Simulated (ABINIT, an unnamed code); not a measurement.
# A GW chain in ABINIT: BeSe (F-43m), part 3 of 3

Aim: the G0W0 gap of BeSe (F-43m) on PBE, step by step.

ABINIT 10.8.3.22 (patched build); PBE and many-body steps on it, plane waves. Known limits of the many-body steps: not at the basis limit; exchange with frozen shells missing; no spin-orbit coupling; coarse k mesh.

So far. Step 4 (Empty states on the mesh, 4×4×4 mesh, 36 bands): On this mesh the gap is 2.536 eV. Step 5 (Screening, 4×4×4 mesh, 32 bands, screening to 98 eV): Local fields lower ε∞ by 12 %. On a Γ-centred mesh this coarse the value itself is usually too large, while a short band sum pulls it down.

The database entry behind the starting cell differs from later determinations by our own check (about 1.3 % short), so it need not match the best structure at ambient conditions.

**6. Self-energy, 4×4×4 mesh, 32 bands, screening to 98 eV**

The self-energy is evaluated for the states that the input lists, and the levels follow from it, in one-shot runs by the linearised quasiparticle equation.

This step: G0W0 on PBE, plane waves, norm-conserving pseudopotentials.

run.abi

```
acell 3*1.0 Angstrom
rprim 
  -0.000000000000 2.535000000000 2.535000000000
  2.535000000000 0.000000000000 2.535000000000
  2.535000000000 2.535000000000 -0.000000000000
ntypat 2
znucl 4 34
natom 2
typat 1 2
xred 
  0.000000000000 0.000000000000 0.000000000000
  0.250000000000 0.250000000000 0.250000000000
pp_dirpath "pseudos"
pseudos "Be.upf, Se.upf"
ecut 39
ngkpt 4 4 4
nshiftk 1
shiftk 0 0 0
kptopt 1
chksymbreak 0
istwfk *1
occopt 1
irdwfk 1
optdriver 4
nband 32
gwcalctyp 0
ecutsigx 39
symsigma 1
nkptgw 2
kptgw 
  0.0000000000 0.0000000000 0.0000000000
  0.5000000000 0.5000000000 0.0000000000
bdgw 
  8 14
  9 12
ecuteps 3.6
irdscr 1
ppmodel 1
indata_prefix "in"
outdata_prefix "out"
tmpdata_prefix "tmp"
```

The run is started by

```sh
> abinit run.abi > log
```

Numbers of over 12 decimals in the logs are rounded to 6 here.

What it wrote:

```text
.Version 10.8.3.22 of ABINIT. v10.8.2 released Aug 2026.

 Symmetries : space group F-4 3 m (#216); Bravais cF (face-center cubic)
[... echo of the input left out ...]
== DATASET  1 ==================================================================
-   mpi_nproc: 1, omp_nthreads: -1 (-1 if OMP is not activated)

--- !DatasetInfo
iteration_state: {dtset: 1, }
dimensions: {natom: 2, nkpt: 8, mband: 32, nsppol: 1, nspinor: 1, nspden: 1, mpw: 2637, }
cutoff_energies: {ecut:  39.0, pawecutdg:  -1.0, }
electrons: {nelect:   2.00000000E+01, charge:   0.00000000E+00, occopt:   1.00000000E+00, tsmear:   1.00000000E-02, }

 SIGMA: Calculation of the GW corrections

 Based on a program developped by R.W. Godby, V. Olevano, G. Onida, and L. Reining.
 Incorporated in ABINIT by V. Olevano, G.-M. Rignanese, and M. Torrent.
.Using double precision arithmetic ; gwpc =  8

[... cell and pseudopotentials left out ...]
--------------------------------------------------------------------------------

 ==== K-mesh for the wavefunctions ====
 Number of points in the irreducible wedge :     8
[... list of points left out ...]
 Together with 24 symmetry operations and time-reversal symmetry
 yields    64 points in the full Brillouin Zone.

 ==== Q-mesh for screening function ====
 Number of points in the irreducible wedge :     8
[... list of points left out ...]
 Together with 24 symmetry operations and time-reversal symmetry
 yields    64 points in the full Brillouin Zone.

 vcoul_init : cutoff-mode = AUXILIARY_FUNCTION
 q-points for optical limit:   1
     1)      0.000010    0.000020    0.000030
 setmesh: FFT mesh size selected  =    40x   40x   40
          total number of points  =        64000

 Number of electrons calculated from density =   20.0000; Expected =   20.0000
 average of density, n =  0.090964
 r_s =    1.3794
 omega_plasma =   29.0931 [eV]

 === KS Band Gaps ===
  >>>> For spin  1
   Minimum direct gap =   4.6980 [eV], located at k-point      :   0.0000  0.0000  0.0000
   Fundamental gap    =   2.5364 [eV], Top of valence bands at :   0.0000  0.0000  0.0000
                                       Bottom of conduction at :   0.5000  0.5000  0.0000
 SIGMA fundamental parameters:
 PLASMON POLE MODEL  1
 number of plane-waves for SigmaX                 2637
 number of plane-waves for SigmaC and W             65
 number of plane-waves for wavefunctions          2637
 number of bands                                    32
 number of independent spin polarizations            1
 number of spinorial components                      1
 number of k-points in IBZ                           8
 number of q-points in IBZ                           8
 number of symmetry operations                      24
 number of k-points in BZ                           64
 number of q-points in BZ                           64
 number of frequencies for dSigma/dE                 9
 frequency step for dSigma/dE [eV]                0.25
 number of omega for Sigma on real axis              0
 max omega for Sigma on real axis  [eV]           0.00
 zcut for avoiding poles [eV]                     0.10

 EPSILON^-1 parameters (SCR file):
 dimension of the eps^-1 matrix on file             65
 dimension of the eps^-1 matrix used                65
 number of plane-waves for wavefunctions          2637
 number of bands                                    32
 number of q-points in IBZ                           8
 number of frequencies                               2
 number of real frequencies                          1
 number of imag frequencies                          1

 matrix elements of self-energy operator (all in [eV])

 Perturbative Calculation

--- !SelfEnergy_ee
iteration_state: {dtset: 1, }
kpoint     : [   0.000,    0.000,    0.000, ]
spin       : 1
KS_gap     :    4.698
QP_gap     :    6.425
Delta_QP_KS:    1.727
data: !SigmaeeData |
     Band     E0 <VxcDFT>   SigX SigC(E0)      Z dSigC/dE  Sig(E)    E-E0       E
        8   4.095 -14.348 -18.023   2.347   0.815  -0.227 -15.430  -1.082   3.013
        9   4.095 -14.348 -18.023   2.347   0.815  -0.227 -15.430  -1.082   3.013
       10   4.095 -14.348 -18.023   2.347   0.815  -0.227 -15.430  -1.082   3.013
       11   8.793 -12.390  -7.761  -3.844   0.822  -0.217 -11.745   0.645   9.438
       12   9.119 -10.924  -5.780  -3.778   0.818  -0.222  -9.806   1.117  10.236
       13   9.119 -10.924  -5.780  -3.778   0.818  -0.222  -9.806   1.117  10.236
       14   9.119 -10.924  -5.780  -3.778   0.818  -0.222  -9.806   1.117  10.236

--- !SelfEnergy_ee
iteration_state: {dtset: 1, }
kpoint     : [   0.500,    0.500,    0.000, ]
spin       : 1
KS_gap     :    5.347
QP_gap     :    7.070
Delta_QP_KS:    1.723
data: !SigmaeeData |
     Band     E0 <VxcDFT>   SigX SigC(E0)      Z dSigC/dE  Sig(E)    E-E0       E
        9   1.285 -12.815 -17.053   2.818   0.800  -0.250 -13.952  -1.137   0.148
       10   1.285 -12.815 -17.053   2.818   0.800  -0.250 -13.952  -1.137   0.148
       11   6.631  -9.438  -5.262  -3.471   0.830  -0.205  -8.852   0.586   7.217
       12   8.295 -10.266  -5.601  -3.583   0.825  -0.212  -9.373   0.893   9.188

== END DATASET(S) ==============================================================
================================================================================

 -outvars: echo values of variables after computation  --------
           etotal      0.0000000000E+00
            nband          32
             nkpt           8
          spgroup         216
 [... the other variables as echoed above ...]

 Calculation completed.
```

Numbers from this step:

| Item | Value |
| --- | --- |
| G0W0 gap on the points computed | 4.204 eV |
| starting gap on the mesh | 2.536 eV |
| k of the valence top | 0, 0, 0 |
| k of the conduction bottom | 0.5, 0.5, 0 |
| Z at the valence top | 0.815 |
| Z at the conduction bottom | 0.83 |
| least direct G0W0 gap on the computed points | 6.425 eV |

The gap on the mesh goes from 2.54 eV to 4.20 eV, a correction of +1.67 eV.

Limits: finite bands, cutoff and mesh; exchange with frozen shells missing; no spin-orbit coupling; coarse k mesh. v1 is the top filled band, c1 the lowest empty one. The levels before and after the correction (eV, zero at the valence-band top of each column):

```csv
,conduction bottom,valence top
Kohn-Sham,2.54,0.00
G0W0,4.20,0.00
```

```csv
,level,energy (eV)
Kohn-Sham,Γ v3-v1,0.000
Kohn-Sham,Γ c1,4.698
Kohn-Sham,Γ c2-c4,5.024
Kohn-Sham,(0.5 0.5 0) v2-v1,-2.810
Kohn-Sham,(0.5 0.5 0) c1,2.536
Kohn-Sham,(0.5 0.5 0) c2,4.200
G0W0,Γ v3-v1,0.000
G0W0,Γ c1,6.425
G0W0,Γ c2-c4,7.223
G0W0,(0.5 0.5 0) v2-v1,-2.865
G0W0,(0.5 0.5 0) c1,4.204
G0W0,(0.5 0.5 0) c2,6.175
```

**8. Outcome**

```json
{
  "PBE gap": "2.54 eV, indirect",
  "G0W0 gap on the mesh": "4.20 eV",
  "GW settings": "4×4×4 mesh, 32 bands, screening to 98 eV, Godby-Needs plasmon pole",
  "known limits": "not at the basis limit; exchange with frozen shells missing; no spin-orbit coupling; coarse k mesh"
}
```

What this shows: G0W0 moves the gap on the mesh from 2.54 eV to 4.20 eV (+1.67 eV), with Z of 0.81 and 0.83 at the edges. Local fields lower the RPA ε∞ on this mesh from 7.87 to 6.89; a Γ-centred mesh this coarse tends to raise both, most where the direct gap is narrow, while a short band sum lowers them. Only 2 of the mesh's irreducible points were corrected, so a valley elsewhere could overtake. Bands and cutoff are finite, so the gap is not at the basis limit. The miss can reach some tenths of an eV and take either sign; the mesh is an error of its own. In the G0W0 run levels were corrected at 2 k points alone, so a gap called «on the mesh» is the least over those, and an edge elsewhere would be missed. The 4×4×4 mesh is coarse for this cell, which bears on the long-range parts of exchange and screening. The norm-conserving file of at least one element keeps a d shell over frozen s and p shells of the same row. Exchange with those shells is missing from the self-energy, an error of 0.3 to 0.9 eV in cases checked, whose sign depends on which edge lies on those atoms. The many-body steps are scalar-relativistic: spin-orbit coupling is not in them.

[Paths, hosts, dates, memory and timing lines, banners, echoed tables and standing remarks are left out of the program output.]

[Logs are printed without paths, hosts, clocks, repeated set-up lines and the standing remarks that a program may print on its own settings, such as how far it seeks lower states.]

[Runs of the session that timed out or met a known fault of the program may be left out.]

[Hosts, paths, dates, database ids (printed as entryN), source tags and the programs' standing remarks are cut or masked in the printed files.]

[G0W0 gaps are taken among the corrected bands and points alone; a level outside them can change the order at an edge.]

[Where the unnamed code stands beside ABINIT at settings called matched, ABINIT's density can come from a denser mesh and the files from another edition; pairs whose starting gaps differed by over 0.03 eV were left out, so agreement reads better than it is.]
